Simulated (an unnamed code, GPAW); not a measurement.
# Second-order optical response of CsS3Br (model structure)

Aim: the second-order susceptibility of CsS3Br (model structure), which has no centre of inversion. The cell was made here by substitution or stacking, whether or not such a phase is known. It was built so: All Cl replaced by Br and O replaced by S in the R3m structure of CsClO3. The cell is first relaxed with the unnamed code.

Calculated with GPAW 26.7.0; DFT, PBE, plane-wave PAW (GPAW data sets), scalar-relativistic, independent-particle second-harmonic generation.

## Step 1: Starting point

Symmetry: R3m, No. 160, trigonal system. Conventional cell: a = 7.859 Å, b = 7.859 Å, c = 10.097 Å, α = 90.00°, β = 90.00°, γ = 120.00°. Nearest to Cs lie 12 S at 3.94 to 4.36 Å and 4 Br at 4.70 to 4.73 Å. Nearest to Br lie 3 S at 1.82 Å and 4 Cs at 4.70 to 4.73 Å. Nearest to S lie 1 Br at 1.82 Å and 4 Cs at 3.94 to 4.36 Å. All Cl replaced by Br and O replaced by S in the R3m structure of CsClO3. Farther neighbours and most contacts between anions are not listed.

## Step 2: Relaxation

Spectra hang on bond lengths, so the cell is first brought to its minimum.

This step: DFT, PBE, plane-wave PAW, default files, scalar-relativistic, relaxation (unnamed code).

The input, input.yaml:

```yaml
crystal:
  lattice:
    - [3.9293860281, 2.2686320811, 3.3658315]
    - [-3.9293860281, 2.2686320811, 3.3658315]
    - [0.0, -4.5372641622, 3.3658315]
  atoms:
    - { symbol: Cs, position: [0.0, 0.0, 0.0] }
    - { symbol: Br, position: [0.4652, 0.4652, 0.4652] }
    - { symbol: S, position: [0.1505, 0.5216, 0.5216] }
    - { symbol: S, position: [0.5216, 0.5216, 0.1505] }
    - { symbol: S, position: [0.5216, 0.1505, 0.5216] }
kpoints:
  mp_grid: { grid: [4, 4, 4] }
scf:
  occupations: { method: fermi_dirac, width: 0.05 }
hamiltonian:
  xc: pbe
output:
  forces: true
  stress: true
relax:
  f_tol: 0.02
  max_steps: 50
  cell: {}
```

The run is started by

```bash
$ dft run input.yaml --threads 1 --pin off --max-ram 4096MiB --backend cpu --events-out ev --progress --plain --runs-dir out
```

Numbers of over 12 decimals in the logs are rounded to 6 here.

Output:

```text
Engine: dft, aarch64-unknown-linux-gnu
Pseudopotentials: kind: paw
Pseudopotential: Cs, paw, valence charge 9, recommended cutoff 420 eV (normal), Cs.paw
Pseudopotential: Br, paw, valence charge 7, recommended cutoff 420 eV (normal), Br.paw
Pseudopotential: S, paw, valence charge 6, recommended cutoff 420 eV (normal), S.paw
Functional definition: PBE
  parameter kappa = 0.804
[...]
cell:  # Å, volume = 185.1468 Å³
    - [3.804426, 2.196486, 3.692728]
    - [-3.804426, 2.196486, 3.692728]
    - [2.818522912480332e-17, -4.392972, 3.692728]
  atoms:
    - { symbol: Cs, position: [0.052191, 0.052191, 0.052191] }
    - { symbol: Br, position: [0.372822, 0.372822, 0.372822] }
    - { symbol: S, position: [-0.069000, 0.651444, 0.651444] }
    - { symbol: S, position: [0.651444, 0.651444, -0.069000] }
    - { symbol: S, position: [0.651444, -0.069000, 0.651444] }
[key lines of the parts left out:]
SCF converged after 5 iterations
Free energy (F): -11161.856434 eV
Fermi energy:    2.831862 eV
P = ⅓ Tr σ = 0.0214 GPa (0.214 kbar)
```

Wall time 1.8 min (1 thread of Arm Neoverse V2, shared host); peak memory 0.38 GiB.

The steps of the relaxation (22 of 29):

```
step  energy less that of the first step (eV)  largest force component (eV/Å)  pressure (GPa)  volume (Å³)
   1                                   0.0000                         13.5729           21.08       180.02
   2                                  -5.1288                          2.2449            3.61       184.78
   4                                  -5.5976                          0.8129            0.51       187.35
   5                                  -5.7096                          0.1042           -0.21       178.59
   6                                  -5.7502                          0.0907            0.17       167.24
   8                                  -5.7649                          0.0868            0.11       166.09
   9                                  -5.7697                          0.0522            0.15       166.50
  10                                  -5.7772                          0.0189            0.06       169.37
  12                                  -5.8096                          0.1920            0.27       173.14
  13                                  -5.8304                          0.3280            0.60       172.65
  14                                  -6.1207                          1.5912            0.99       173.21
  16                                  -7.6247                          0.9045            4.70       175.25
  17                                  -8.0783                          0.6616            0.07       194.79
  18                                  -8.1896                          0.8707            1.08       201.81
  20                                  -8.3681                          0.1530            0.11       199.17
  21                                  -8.4243                          0.1401           -0.17       196.48
  22                                  -8.4822                          0.1277           -0.20       192.64
  24                                  -8.5072                          0.0517           -0.06       189.98
  25                                  -8.5147                          0.1059           -0.17       188.59
  26                                  -8.5187                          0.0984            0.11       185.39
  28                                  -8.5227                          0.0024            0.02       185.15
 29*                                  -8.5234                          0.0024            0.02       185.15
```

Relaxation steps marked * repeat the geometry before them on a plane-wave basis chosen anew for their cell, so energy and pressure can jump there. Other such steps can lie between the rows shown.

The run keeps the 6 symmetry operations that it works with, so distortions that break them were not tested.

```
conventional cell, symmetrised  before   after  change
                         a (Å)   7.859   7.609  -3.2 %
                         b (Å)   7.859   7.609  -3.2 %
                         c (Å)  10.097  11.078  +9.7 %
              volume (Å³/atom)   36.00   37.03  +2.8 %
```

The atoms that moved most (Å, as changes of fractional coordinates times the final cell):

```
atom      dx      dy      dz  length
  S5   1.329  -0.767   0.148   1.542
  S4   0.000   1.535   0.148   1.542
  S3  -1.329  -0.767   0.148   1.542
 Br2   0.000   0.000  -1.023   1.023
 Cs1   0.000   0.000   0.578   0.578
```

Final coordinates:

```cif
data_structure
_symmetry_space_group_name_H-M 'P 1'
_symmetry_Int_Tables_number 1
_cell_length_a 5.7389
_cell_length_b 5.7389
_cell_length_c 5.7389
_cell_angle_alpha 83.047
_cell_angle_beta 83.047
_cell_angle_gamma 83.047
_cell_volume 185.15
loop_
_atom_site_label
_atom_site_type_symbol
_atom_site_fract_x
_atom_site_fract_y
_atom_site_fract_z
_atom_site_occupancy
Cs1 Cs 0.05219 0.05219 0.05219 1
Br2 Br 0.37282 0.37282 0.37282 1
S3 S 0.93100 0.65144 0.65144 1
S4 S 0.65144 0.65144 0.93100 1
S5 S 0.65144 0.93100 0.65144 1
```

The relaxation ends with a largest force component of 0.0024 eV/Å and a pressure of 0.02 GPa.

## Step 3: Ground state

The self-consistent density comes first; it also tells whether there is a gap, which decides the occupations and the need for a Drude term.

This step: DFT, PBE, plane-wave PAW (GPAW data sets), scalar-relativistic, ground state (GPAW 26.7.0).

The input, gs.py:

```python
from ase import Atoms
from ase.dft.bandgap import bandgap
from gpaw import GPAW, PW, FermiDirac

atoms = Atoms(['Cs', 'Br', 'S', 'S', 'S'],
              cell=[[3.804425605409, 2.196486147395, 3.692727883200],
                    [-3.804425605409, 2.196486147395, 3.692727883200],
                    [0.000000000000, -4.392972294790, 3.692727883200]],
              scaled_positions=[[0.052190682800, 0.052190682800, 0.052190682800],
                                [0.372821596600, 0.372821596600, 0.372821596600],
                                [0.930999708400, 0.651444006100, 0.651444006100],
                                [0.651444006100, 0.651444006100, 0.930999708400],
                                [0.651444006100, 0.930999708400, 0.651444006100]],
              pbc=[True, True, True])
atoms.calc = GPAW(mode=PW(500), xc='PBE', kpts={'size': (4, 4, 4), 'gamma': True},
                  occupations=FermiDirac(0.05), maxiter=150, txt='gs.txt')
print('energy (eV)', atoms.get_potential_energy())
print('Fermi level (eV)', atoms.calc.get_fermi_level())
print('valence electrons', atoms.calc.get_number_of_electrons())
print('gap (eV)', bandgap(atoms.calc, output=None)[0])
print('direct gap (eV)', bandgap(atoms.calc, direct=True, output=None)[0])
atoms.calc.write('gs.gpw')
```

The run is started by

```bash
$ OMP_NUM_THREADS=1 python gs.py
```

Output:

```text
__  _  _
 | _ |_)|_||  |
 |__||  | ||/\| - 26.7.0

Versions:
  Python: 3.12.14
  ASE:    3.29.0
  Numpy:  2.5.5
  Scipy:  1.18.1
  Libxc:  7.0.0

Input parameters:
  mode=PW(ecut=500.0),
  kpts=MonkhorstPack(size=(4, 4, 4), gamma=True),
  maxiter=150,
  occupations=Occupations(name='fermi-dirac', width=0.05, fixmagmom=False),
  xc=XC(name='PBE')

Diagonalizing LCAO Hamiltonian
Converting LCAO to pw mode

[...]
|         19 |         4.476 |     0.000 |
|         20 |         5.854 |     0.000 |

Gap: 1.570 eV
Transition (v -> c):
  (s=0, k=12, n=16, [0.50, 0.50, 0.50]) -> (s=0, k=6, n=17, [0.50, 0.00, 0.00])
Direct/indirect transitions are different
Direct gap: 1.596 eV
Transition at: (s=0, k=6, n=16, [0.50, 0.00, 0.00])

--- standard output ---
energy (eV) -16.435125
Fermi level (eV) 2.259886
valence electrons 34.0
gap (eV) 1.570100
direct gap (eV) 1.595983
[key lines of the parts left out:]
Converged in 9 steps
Free energy:     -16.435125
dipole moment: (-0.000000, 0.000000, -21.437468)  # |e|*Ang
```

This step gave:

```
energy                 : -16.44 eV
Fermi energy           : 2.260 eV
gap on the k-mesh      : 1.570 eV
direct gap on the mesh : 1.596 eV
electrons              : 34
```

There is a gap, 1.57 eV on this mesh (points off the mesh can give less).

## Step 4: Momentum matrix elements

Second-order sums need momentum matrix elements between all pairs of bands on a mesh that isn't folded by the point group.

This step: DFT, PBE, plane-wave PAW (GPAW data sets), scalar-relativistic, bands at fixed density, momentum matrix elements (GPAW 26.7.0).

The input, nlo.py:

```python
from ase.dft.bandgap import bandgap
from gpaw import GPAW, FermiDirac
from gpaw.nlopt.matrixel import make_nlodata

calc = GPAW('gs.gpw').fixed_density(kpts={'size': (6, 6, 6), 'gamma': False}, nbands=47, convergence={'bands': 41},
                                    occupations=FermiDirac(0.001), symmetry={'point_group': False, 'time_reversal': True}, txt='nlo.txt')
print('gap (eV)', bandgap(calc, output=None)[0])
print('direct gap (eV)', bandgap(calc, direct=True, output=None)[0])
print('top band over the Fermi level (eV)', min(calc.get_eigenvalues(kpt=k)[40] for k in range(len(calc.get_ibz_k_points()))) - calc.get_fermi_level())
calc.write('nlo.gpw', mode='all')
make_nlodata('nlo.gpw', ni=5, nf=41).write('mml.npz')
```

The run is started by

```bash
$ OMP_NUM_THREADS=1 python nlo.py
```

Output:

```text
Diagonalizing LCAO Hamiltonian
Converting LCAO to pw mode
convergence criteria:
- Maximum integral of absolute [eigenst]ate change: 4e-08 eV^2 / valence electron
maximum number of iterations: 150

SCF iterations
|iter     |      energy | eigst |  dens |
|iter:   1||             | +3.12 |       |
|iter:   2||             | +1.76 |       |
|iter:   3||             | +0.85 |       |
[...]
|iter:  14||             | -6.53 |       |
|iter:  15||             | -7.08 |       |
|iter:  16||             | -7.49c|       |
SCF steps: 16
  __  _  _
 | _ |_)|_||  |
[...]
Versions:
  Python: 3.12.14
  ASE:    3.29.0
  Numpy:  2.5.5
  Scipy:  1.18.1
  Libxc:  7.0.0

Input parameters:
  mode=PW(ecut=500.0),
  convergence={'bands': 41},
  gpts=array([30, 30, 30]),
  kpts=MonkhorstPack(size=(6, 6, 6), gamma=False),
  maxiter=150,
  nbands=47,
  occupations=Occupations(name='fermi-dirac', width=0.001, fixmagmom=False),
  parallel={},
  symmetry=Symmetry(point_group=False),
  xc=XC(name='PBE')

--- standard output ---
gap (eV) 1.569576
direct gap (eV) 1.611546
top band over the Fermi level (eV) 11.813487
Calculating momentum matrix elements for spin channel 0.
```

This step gave:

```
direct gap on the mesh : 1.612 eV
```

## Step 5: Second-harmonic generation

χ(2) couples two photons to one and vanishes in a crystal with a centre of inversion.

This step: DFT, PBE, plane-wave PAW (GPAW data sets), scalar-relativistic, independent-particle second-harmonic generation (GPAW 26.7.0).

The input, shg.py:

```python
import numpy as np
from gpaw.mpi import world
from gpaw.nlopt.basic import NLOData
from gpaw.nlopt.shg import get_shg

nlodata = NLOData.load('mml.npz', comm=world)
w = np.linspace(0.05, 6, 121)
for pol in ['xxy', 'xxz', 'zxx']:
    x = get_shg(nlodata, freqs=w, eta=0.05, pol=pol, eshift=0, gauge='lg', out_name=f'shg_{pol}.npy')
    np.savetxt(f'shg_{pol}.txt', np.c_[w, x[1].real * 1e12, x[1].imag * 1e12], fmt='%.5g', header='eV, Re and Im chi(2) in pm/V')
```

The run is started by

```bash
$ OMP_NUM_THREADS=1 python shg.py
```

Output:

```text

--- standard output ---
Calculating SHG spectrum (in 1 cores).
Calculation in the lg gauge for element xxy.

Calculating SHG spectrum (in 1 cores).
Calculation in the lg gauge for element xxz.

Calculating SHG spectrum (in 1 cores).
Calculation in the lg gauge for element zxx.
```

Numbers from this step:

```
largest chi(2) component at low energy : 173.5 pm/V
largest chi(2) at a resonance          : 1590 pm/V
```

|χ(2)(−2ω;ω,ω)| against pump photon energy:

```
pump photon energy (eV)  xxy (pm/V)  xxz (pm/V)  zxx (pm/V)
                    0.2         179        35.3        32.2
                    0.4         197        38.9        35.5
                    0.6         240        47.8        43.1
                    0.8         360        72.6        67.3
                    1.0         375        58.8        34.7
                    1.2         501         127        56.4
                    1.4         260        20.7         100
                    1.6         578         138         154
                    1.8         837         166        84.2
                    2.0         833         150         156
                    2.2         637         113         205
                    2.4         277        63.4         101
                    2.6         428        56.0        43.4
                    2.8         533        46.3        80.7
                    3.0         663         129         258
                    3.2        1241         219         447
                    3.4         623         185        74.0
                    3.6         799        63.1         171
                    3.8        1239        67.5        76.1
                    4.0         307        41.8        63.2
                    4.2         269         133        61.3
                    4.4        59.3        34.2        27.7
                    4.6        14.9        16.7        28.7
                    4.8        26.6        2.00        18.4
                    5.0        44.0        6.66        18.2
                    5.2        88.2        11.2        48.1
                    5.4         113        9.16        52.0
                    5.6        56.3        10.9        87.1
                    5.8        30.4        16.8        50.1
                    6.0        28.1        12.8        52.0
```

## Step 6: Shift current

Without inversion, absorption moves charge within the cell, which gives a direct current under uniform light.

This step: DFT, PBE, plane-wave PAW (GPAW data sets), scalar-relativistic, independent-particle shift current (GPAW 26.7.0).

The input, shift.py:

```python
import numpy as np
from gpaw.mpi import world
from gpaw.nlopt.basic import NLOData
from gpaw.nlopt.shift import get_shift

nlodata = NLOData.load('mml.npz', comm=world)
w = np.linspace(0.0, 8, 121)
for pol in ['xxy', 'xxz', 'zxx']:
    x = get_shift(nlodata, freqs=w, eta=0.2, pol=pol, eshift=0, Etol=0.01, out_name=f'shift_{pol}.npy')
    np.savetxt(f'shift_{pol}.txt', np.c_[w, x[1].real * 1e6], fmt='%.5g', header='eV, sigma in uA/V^2')
```

The run is started by

```bash
$ OMP_NUM_THREADS=1 python shift.py
```

Output:

```text

--- standard output ---
Calculating shift current (in 1 cores).
Calculation for element xxy.

Calculating shift current (in 1 cores).
Calculation for element xxz.

Calculating shift current (in 1 cores).
Calculation for element zxx.
```

This step gave:

| Item | Value |
| --- | --- |
| largest shift conductivity in size | 21.39 uA/V² |

Table of shift-current conductivity by photon energy; values in uA/V²:

```
photon energy (eV)     xxy      xxz     zxx
               0.0       0        0       0
               0.5  -0.201   0.0606  0.0446
               1.0  -0.600    0.161   0.121
               1.5   -2.34    0.569   0.436
               2.0   -9.20    0.997    1.15
               2.5   -19.1     2.29    1.43
               3.0   -3.85     4.70    2.58
               3.5    10.1     7.07    6.26
               4.0    6.19     1.70    2.49
               4.5    1.70    0.790   0.590
               5.0    2.13    0.560   0.113
               5.5    11.8     1.53  -0.378
               6.0   0.658     5.22     2.4
               6.5   -1.01     5.03   -2.44
               7.0    3.09     3.16  -0.474
               7.5    9.12  -0.0129    1.11
               8.0    14.9    0.827    3.19
```

## Step 7: What came out

```yaml
largest_chi_2_component_at_low_energy_second_harmonic_generation_xxy: 173 pm/V
largest_shift_conductivity_in_size_shift_current: 21.4 uA/V²
```

The largest component at low energy is 173 pm/V; the highest resonance of the components run reaches 1590 pm/V on the program's fine grid, a height that hangs on mesh and broadening. Heights and fine structure depend on the k-mesh and the broadening typed. These are independent-particle sums without local fields or excitons, and a gap that is too small makes χ(2) too large. Spin-orbit coupling is left out although heavy atoms are present.

[Machine, clock and banner lines and Python warnings are left out of the logs.]

[Logs are printed without paths, hosts, clocks, repeated set-up lines and the standing remarks that a program may print on its own settings, such as how far it seeks lower states.]

[Hosts, paths, dates, database ids (printed as entryN), source tags and the programs' standing remarks are cut or masked in the printed files.]
